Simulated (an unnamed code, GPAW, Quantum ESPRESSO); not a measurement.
# Monolayer T-MnBr2: surface electronic structure, part 5 of 8

Wanted: the bands by layer, the work function or ionisation potential, and valence spectra of monolayer T-MnBr2.

unnamed code, Quantum ESPRESSO 7.5 and GPAW 26.7.0; DFT, LDA, plane-wave PAW, default files, scalar-relativistic (the session's first sound run).

So far, work function, upper face (eV): step 4 (layer-resolved bands, DOS and potential) 5.26.

## (7) Projected DOS and spectra

Level of this step: DFT, LDA, plane waves, ultrasoft GBRV pseudopotentials, scalar-relativistic (Quantum ESPRESSO).

projwfc.x splits the states by atom and shell, which the spectra need, since each shell has its own cross section.

Contents of projwfc.in:

```
&projwfc
  prefix = 'pes'
  outdir = './tmp'
  filpdos = 'pes'
  ngauss = 0
  degauss = 0.00882
  DeltaE = 0.05
  Emin = -31.21
  Emax = 10.79
/
```

The run is started by

```console
$ OMP_NUM_THREADS=1 mpirun -n 8 projwfc.x -in projwfc.in > projwfc.out
```

What it wrote:

```text
[banner, memory and clock lines left out]
Program PROJWFC v.7.5 starts

          URL

     ./tmp/pes.save/

     IMPORTANT: XC functional enforced from input :
     Exchange-correlation= PZ
                           (   1   1   0   0   0   0   0)
     Any further DFT definition will be discarded
     Please, verify this is what you really want

     Check: negative core charge=   -0.000011

     negative rho (up, down):  2.240E-04 9.693E-04

     Gaussian broadening (read from input): ngauss,degauss=   0    0.008820

     Calling projwave ....
     one sub-group per band group will be used

     linear algebra parallelized on   4 procs

  Problem Sizes
  natomwfc =           21
  nx       =           11
  nbnd     =           24
  nkstot   =           38
  npwx     =          776
  nkb      =           54

     Atomic states used for projection
     (read from pseudopotential files):

     state #   1: atom   1 (Br ), wfc  1 (l=0 m= 1)
     state #   2: atom   1 (Br ), wfc  2 (l=1 m= 1)
     state #   3: atom   1 (Br ), wfc  2 (l=1 m= 2)
     state #   4: atom   1 (Br ), wfc  2 (l=1 m= 3)
     state #   5: atom   2 (Mn ), wfc  1 (l=0 m= 1)
     state #   6: atom   2 (Mn ), wfc  2 (l=1 m= 1)
     state #   7: atom   2 (Mn ), wfc  2 (l=1 m= 2)
     state #   8: atom   2 (Mn ), wfc  2 (l=1 m= 3)
     state #   9: atom   2 (Mn ), wfc  3 (l=0 m= 1)
     state #  10: atom   2 (Mn ), wfc  4 (l=2 m= 1)
     state #  11: atom   2 (Mn ), wfc  4 (l=2 m= 2)
     state #  12: atom   2 (Mn ), wfc  4 (l=2 m= 3)
     state #  13: atom   2 (Mn ), wfc  4 (l=2 m= 4)
     state #  14: atom   2 (Mn ), wfc  4 (l=2 m= 5)
     state #  15: atom   2 (Mn ), wfc  5 (l=1 m= 1)
     state #  16: atom   2 (Mn ), wfc  5 (l=1 m= 2)
     state #  17: atom   2 (Mn ), wfc  5 (l=1 m= 3)
     state #  18: atom   3 (Br ), wfc  1 (l=0 m= 1)
     state #  19: atom   3 (Br ), wfc  2 (l=1 m= 1)
     state #  20: atom   3 (Br ), wfc  2 (l=1 m= 2)
     state #  21: atom   3 (Br ), wfc  2 (l=1 m= 3)

 k =   0.0000000000  0.0000000000  0.0000000000
==== e(   1) =   -82.10714 eV ====
     psi = 0.994*[#   5]+0.002*[#   2]+0.002*[#  19]
    |psi|^2 = 1.000
==== e(   2) =   -51.21781 eV ====
     psi = 0.499*[#   7]+0.499*[#   8]+0.001*[#  16]+0.001*[#  17]
    |psi|^2 = 1.000
==== e(   3) =   -51.21781 eV ====
     psi = 0.499*[#   7]+0.499*[#   8]+0.001*[#  16]+0.001*[#  17]
    |psi|^2 = 1.000
==== e(   4) =   -51.20671 eV ====
     psi = 0.999*[#   6]
    |psi|^2 = 1.000
==== e(   5) =   -17.57024 eV ====
     psi = 0.380*[#   1]+0.380*[#  18]+0.233*[#   9]+0.002*[#   2]+0.002*[#  19]
          +0.001*[#   5]
    |psi|^2 = 1.000
==== e(   6) =   -16.94892 eV ====
     psi = 0.376*[#   1]+0.376*[#  18]+0.246*[#  15]
    |psi|^2 = 1.000
==== e(   7) =    -7.16260 eV ====
     psi = 0.343*[#   2]+0.343*[#  19]+0.136*[#  10]+0.106*[#   9]+0.031*[#   1]
          +0.031*[#  18]+0.004*[#   5]
    |psi|^2 = 0.994
==== e(   8) =    -5.64186 eV ====
     psi = 0.204*[#  13]+0.204*[#  14]+0.102*[#   3]+0.102*[#   4]+0.102*[#  20]
          +0.102*[#  21]+0.090*[#  11]+0.090*[#  12]
    |psi|^2 = 0.994
==== e(   9) =    -5.64186 eV ====
     psi = 0.204*[#  13]+0.204*[#  14]+0.102*[#   3]+0.102*[#   4]+0.102*[#  20]
          +0.102*[#  21]+0.090*[#  11]+0.090*[#  12]
    |psi|^2 = 0.994
==== e(  10) =    -4.27342 eV ====
     psi = 0.497*[#   2]+0.497*[#  19]+0.002*[#  15]
    |psi|^2 = 0.997
==== e(  11) =    -4.01646 eV ====
     psi = 0.329*[#  11]+0.329*[#  12]+0.168*[#  13]+0.168*[#  14]
    |psi|^2 = 0.994
==== e(  12) =    -4.01646 eV ====
     psi = 0.329*[#  11]+0.329*[#  12]+0.168*[#  13]+0.168*[#  14]
    |psi|^2 = 0.994
==== e(  13) =    -3.65563 eV ====
     psi = 0.855*[#  10]+0.048*[#   2]+0.048*[#  19]+0.031*[#   9]+0.007*[#   1]
          +0.007*[#  18]
    |psi|^2 = 0.996
==== e(  14) =    -3.38524 eV ====
     psi = 0.240*[#   3]+0.240*[#   4]+0.240*[#  20]+0.240*[#  21]+0.018*[#  16]
          +0.018*[#  17]
    |psi|^2 = 0.998
==== e(  15) =    -3.38524 eV ====
     psi = 0.240*[#   3]+0.240*[#   4]+0.240*[#  20]+0.240*[#  21]+0.018*[#  16]
          +0.018*[#  17]
    |psi|^2 = 0.998
==== e(  16) =    -1.55746 eV ====
     psi = 0.147*[#   3]+0.147*[#   4]+0.147*[#  20]+0.147*[#  21]+0.126*[#  13]
          +0.126*[#  14]+0.078*[#  11]+0.078*[#  12]
    |psi|^2 = 0.998
[...]
psi = 0.147*[#   3]+0.147*[#   4]+0.147*[#  20]+0.147*[#  21]+0.126*[#  13]
          +0.126*[#  14]+0.078*[#  11]+0.078*[#  12]
[...]
psi = 0.534*[#   9]+0.085*[#   2]+0.085*[#  19]+0.069*[#   1]+0.069*[#  18]
          +0.001*[#  10]
[...]
psi = 0.683*[#  15]+0.112*[#   1]+0.112*[#  18]+0.001*[#   2]+0.001*[#  19]

[...]
psi = 0.027*[#   9]+0.004*[#   2]+0.004*[#  19]+0.003*[#   1]+0.003*[#  18]

[...]
psi = 0.039*[#   9]+0.005*[#   1]+0.005*[#  18]+0.005*[#   2]+0.005*[#  19]
          +0.002*[#  10]
[...]
psi = 0.018*[#  15]+0.002*[#   1]+0.002*[#  18]
[...]
psi = 0.397*[#  16]+0.397*[#  17]+0.008*[#   3]+0.008*[#   4]+0.008*[#  20]
          +0.008*[#  21]+0.001*[#   7]+0.001*[#   8]
[...]
k =   0.0000000000  0.0962250449  0.0000000000
[...]
psi = 0.992*[#   5]+0.002*[#   2]+0.002*[#  19]+0.002*[#  16]+0.002*[#  17]

[...]
psi = 0.499*[#   7]+0.499*[#   8]
[...]
psi = 0.499*[#   7]+0.499*[#   8]+0.001*[#  16]+0.001*[#  17]
[...]
psi = 0.999*[#   6]
[...]
psi = 0.377*[#   1]+0.377*[#  18]+0.206*[#   9]+0.016*[#  16]+0.016*[#  17]
          +0.002*[#   2]+0.002*[#  19]+0.002*[#   5]
[...]
psi = 0.381*[#   1]+0.381*[#  18]+0.235*[#  15]
[...]
+0.032*[#  18]+0.004*[#   5]+0.003*[#  16]+0.003*[#  17]
[...]
+0.099*[#  21]+0.078*[#  11]+0.078*[#  12]+0.027*[#   2]+0.027*[#  19]
          +0.010*[#  15]+0.001*[#  16]+0.001*[#  17]
[...]
+0.103*[#  21]+0.097*[#  11]+0.097*[#  12]+0.001*[#  16]+0.001*[#  17]

[...]
+0.080*[#   3]+0.080*[#   4]+0.080*[#  20]+0.080*[#  21]+0.018*[#   9]
          +0.004*[#  16]+0.004*[#  17]+0.003*[#   1]+0.003*[#  18]
[...]
+0.012*[#  21]+0.006*[#  13]+0.006*[#  14]+0.001*[#  11]+0.001*[#  12]

[...]
+0.040*[#   4]+0.040*[#  20]+0.040*[#  21]+0.004*[#  16]+0.004*[#  17]

[...]
+0.034*[#   3]+0.034*[#   4]+0.034*[#  20]+0.034*[#  21]+0.033*[#   9]
[...]
psi = 0.498*[#   7]+0.498*[#   8]
[...]
psi = 0.498*[#   7]+0.498*[#   8]
[...]
psi = 0.997*[#   6]
[...]
+0.006*[#  13]+0.006*[#  14]
[...]
+0.002*[#   3]+0.002*[#   4]+0.002*[#  20]+0.002*[#  21]
[...]
psi = 0.452*[#  13]+0.452*[#  14]+0.047*[#  11]+0.047*[#  12]
[...]
+0.013*[#  21]+0.006*[#   1]+0.006*[#  18]+0.002*[#   9]
[...]
psi = 0.008*[#   9]
[...]
k =   0.0833333333  0.1443375673  0.0000000000
[...]
psi = 0.499*[#   7]+0.499*[#   8]
[...]
psi = 0.499*[#   7]+0.499*[#   8]+0.001*[#  16]+0.001*[#  17]
[...]
psi = 0.999*[#   6]
[...]
k =   0.0833333333  0.2405626121  0.0000000000
[...]
psi = 0.499*[#   7]+0.499*[#   8]
[...]
psi = 0.499*[#   7]+0.499*[#   8]
[...]
psi = 0.998*[#   6]
[...]
k =   0.0833333333  0.3367876570  0.0000000000
[...]
psi = 0.987*[#   5]+0.004*[#  16]+0.004*[#  17]
[...]
psi = 0.499*[#   7]+0.499*[#   8]
[...]
psi = 0.499*[#   7]+0.499*[#   8]
[...]
psi = 0.998*[#   6]
[...]
k =   0.0833333333  0.4330127019  0.0000000000
[...]
psi = 0.990*[#   5]+0.002*[#  16]+0.002*[#  17]
[...]
psi = 0.498*[#   7]+0.498*[#   8]
[...]
psi = 0.998*[#   6]
[...]
psi = 0.005*[#   9]+0.001*[#   2]+0.001*[#  10]+0.001*[#  19]
[...]
k =   0.0833333333  0.5292377467  0.0000000000
[...]
psi = 0.997*[#   6]
[...]
k =   0.1666666667  0.2886751346  0.0000000000
[...]
psi = 0.986*[#   5]+0.004*[#  16]+0.004*[#  17]
[...]
psi = 0.998*[#   6]
[...]
k =   0.1666666667  0.3849001794  0.0000000000
[...]
psi = 0.989*[#   5]+0.003*[#  16]+0.003*[#  17]
[...]
psi = 0.998*[#   6]
[...]
k =   0.1666666667  0.4811252243  0.0000000000
[...]
psi = 0.997*[#   6]
[...]
k =   0.1666666667  0.5773502691  0.0000000000
[...]
psi = 0.997*[#   6]
[...]
k =   0.2500000000  0.4330127019  0.0000000000
[...]
psi = 0.997*[#   6]
[...]
k =   0.2500000000  0.5292377467  0.0000000000
[...]
psi = 0.499*[#   7]+0.499*[#   8]
[...]
psi = 0.997*[#   6]
[...]
==== e(  17) =    -1.9410
[... cut ...]
[...]
k =   0.0000000000  0.1924500897  0.0000000000
[...]
psi = 0.499*[#   7]+0.499*[#   8]
[...]
psi = 0.499*[#   7]+0.499*[#   8]
[...]
psi = 0.998*[#   6]
[...]
k =   0.0000000000  0.2886751346  0.0000000000
[...]
psi = 0.499*[#   7]+0.499*[#   8]
[...]
psi = 0.499*[#   7]+0.499*[#   8]
[...]
psi = 0.998*[#   6]
[...]
+0.003*[#   1]+0.003*[#  18]
[...]
+0.002*[#  16]+0.002*[#  17]
[...]
+0.033*[#  12]+0.022*[#  16]+0.022*[#  17]
[...]
+0.002*[#  20]+0.002*[#  21]+0.002*[#   1]+0.002*[#  18]
[...]
+0.010*[#   4]+0.010*[#  20]+0.010*[#  21]
[...]
+0.008*[#  21]+0.001*[#  15]+0.001*[#  16]+0.001*[#  17]
[...]
+0.001*[#  13]+0.001*[#  14]
[...]
+0.002*[#  10]+0.002*[#  13]+0.002*[#  14]
[...]
+0.006*[#  20]+0.006*[#  21]+0.003*[#  13]+0.003*[#  14]
[...]
+0.004*[#  16]+0.004*[#  17]
[...]
+0.003*[#   1]+0.003*[#  18]+0.001*[#  11]+0.001*[#  12]
[...]
k =   0.0000000000  0.3849001794  0.0000000000
[...]
psi = 0.989*[#   5]+0.003*[#  16]+0.003*[#  17]
[...]
psi = 0.498*[#   7]+0.498*[#   8]
[...]
psi = 0.499*[#   7]+0.499*[#   8]
[...]
psi = 0.998*[#   6]
[...]
+0.001*[#   5]
[...]
+0.003*[#   5]+0.002*[#  15]
[...]
+0.003*[#  12]
[...]
+0.002*[#  18]
[...]
+0.009*[#  12]+0.004*[#   1]+0.004*[#  18]+0.001*[#  10]
[...]
+0.034*[#  12]+0.029*[#  16]+0.029*[#  17]
[...]
+0.002*[#   4]+0.002*[#  18]+0.002*[#  20]+0.002*[#  21]
[...]
+0.006*[#   4]+0.006*[#  20]+0.006*[#  21]
[...]
+0.005*[#  21]+0.005*[#   9]
[...]
+0.002*[#  17]
[...]
+0.051*[#   4]+0.051*[#  20]+0.051*[#  21]
[...]
+0.004*[#   5]+0.002*[#   2]+0.002*[#  10]+0.002*[#  19]
[...]
+0.003*[#  13]+0.003*[#  14]
[...]
+0.001*[#  19]
[...]
+0.002*[#   1]+0.002*[#  11]+0.002*[#  12]+0.002*[#  18]
[...]
+0.003*[#  20]+0.003*[#  21]
[...]
k =   0.0000000000  0.4811252243  0.0000000000
[...]
psi = 0.498*[#   7]+0.498*[#   8]+0.001*[#  16]+0.001*[#  17]
[...]
psi = 0.499*[#   7]+0.499*[#   8]
[...]
psi = 0.997*[#   6]
[...]
psi = 0.403*[#   1]+0.403*[#  18]+0.080*[#  16]+0.080*[#  17]+0.022*[#   9]
          +0.005*[#  15]+0.001*[#  11]+0.001*[#  12]
    |psi|^2 = 1.000
==== e(   6) =   -16.50440 eV ====
     psi = 0.457*[#   1]+0.457*[#  18]+0.035*[#  15]+0.010*[#   9]+0.009*[#  16]
[...]
|psi|^2 = 1.000
==== e(   7) =    -6.93947 eV ====
     psi = 0.174*[#   9]+0.174*[#   3]+0.174*[#   4]+0.174*[#  20]+0.174*[#  21]
[...]
+0.009*[#  12]+0.007*[#   1]+0.007*[#  18]+0.003*[#   5]+0.002*[#  10]
          +0.002*[#  15]
    |psi|^2 = 0.995
==== e(   8) =    -6.31758 eV ====
     psi = 0.148*[#   3]+0.148*[#   4]+0.148*[#  20]+0.148*[#  21]+0.110*[#  15]
          +0.069*[#   2]+0.069*[#  19]+0.060*[#  16]+0.060*[#  17]+0.010*[#   1]
          +0.010*[#  18]+0.004*[#  13]+0.004*[#  14]+0.002*[#  11]+0.002*[#  12]

    |psi|^2 = 0.995
==== e(   9) =    -4.98939 eV ====
     psi = 0.349*[#   2]+0.349*[#  19]+0.042*[#   3]+0.042*[#   4]+0.042*[#  20]
          +0.042*[#  21]+0.025*[#  10]+0.015*[#  15]+0.013*[#  13]+0.013*[#  14]
          +0.013*[#  11]+0.013*[#  12]+0.012*[#  16]+0.012*[#  17]+0.006*[#   1]
          +0.006*[#  18]
    |psi|^2 = 0.996
==== e(  10) =    -4.46984 eV ====
     psi = 0.201*[#   3]+0.201*[#   4]+0.201*[#  20]+0.201*[#  21]+0.067*[#  11]
          +0.067*[#  12]+0.015*[#  16]+0.015*[#  17]+0.013*[#  13]+0.013*[#  14]

    |psi|^2 = 0.996
==== e(  11) =    -4.40558 eV ====
     psi = 0.386*[#   2]+0.386*[#  19]+0.027*[#   3]+0.027*[#   4]+0.027*[#  20]
          +0.027*[#  21]+0.025*[#  13]+0.025*[#  14]+0.016*[#  15]+0.013*[#  11]
          +0.013*[#  12]+0.005*[#   1]+0.005*[#  10]+0.005*[#  18]+0.003*[#  16]
          +0.003*[#  17]
    |psi|^2 = 0.996
==== e(  12) =    -4.26731 eV ====
     psi = 0.217*[#   3]+0.217*[#   4]+0.217*[#  20]+0.217*[#  21]+0.041*[#  16]
          +0.041*[#  17]+0.023*[#  11]+0.023*[#  12]
    |psi|^2 = 0.998
==== e(  13) =    -0.82372 eV ====
     psi = 0.288*[#  10]+0.156*
```

Numbers from this step:

| Property | Result |
| --- | --- |
| zero of energy | valence-band maximum |
| gap from the DOS mesh | 0.703 eV |
| share of occupied states in no projected shell | 0.0033 of the occupied states in the window |

(Part 5 of 8 ends here.)

[Logs are printed without paths, hosts, clocks, repeated set-up lines and the standing remarks that a program may print on its own settings, such as how far it seeks lower states.]

[Hosts, paths, dates, database ids (printed as entryN), source tags and the programs' standing remarks are cut or masked in the printed files.]

[Maps of the electrostatic potential energy from the unnamed code leave out the sawtooth potential of an applied field or a dipole correction, so their vacuum need not be flat; work functions include it.]
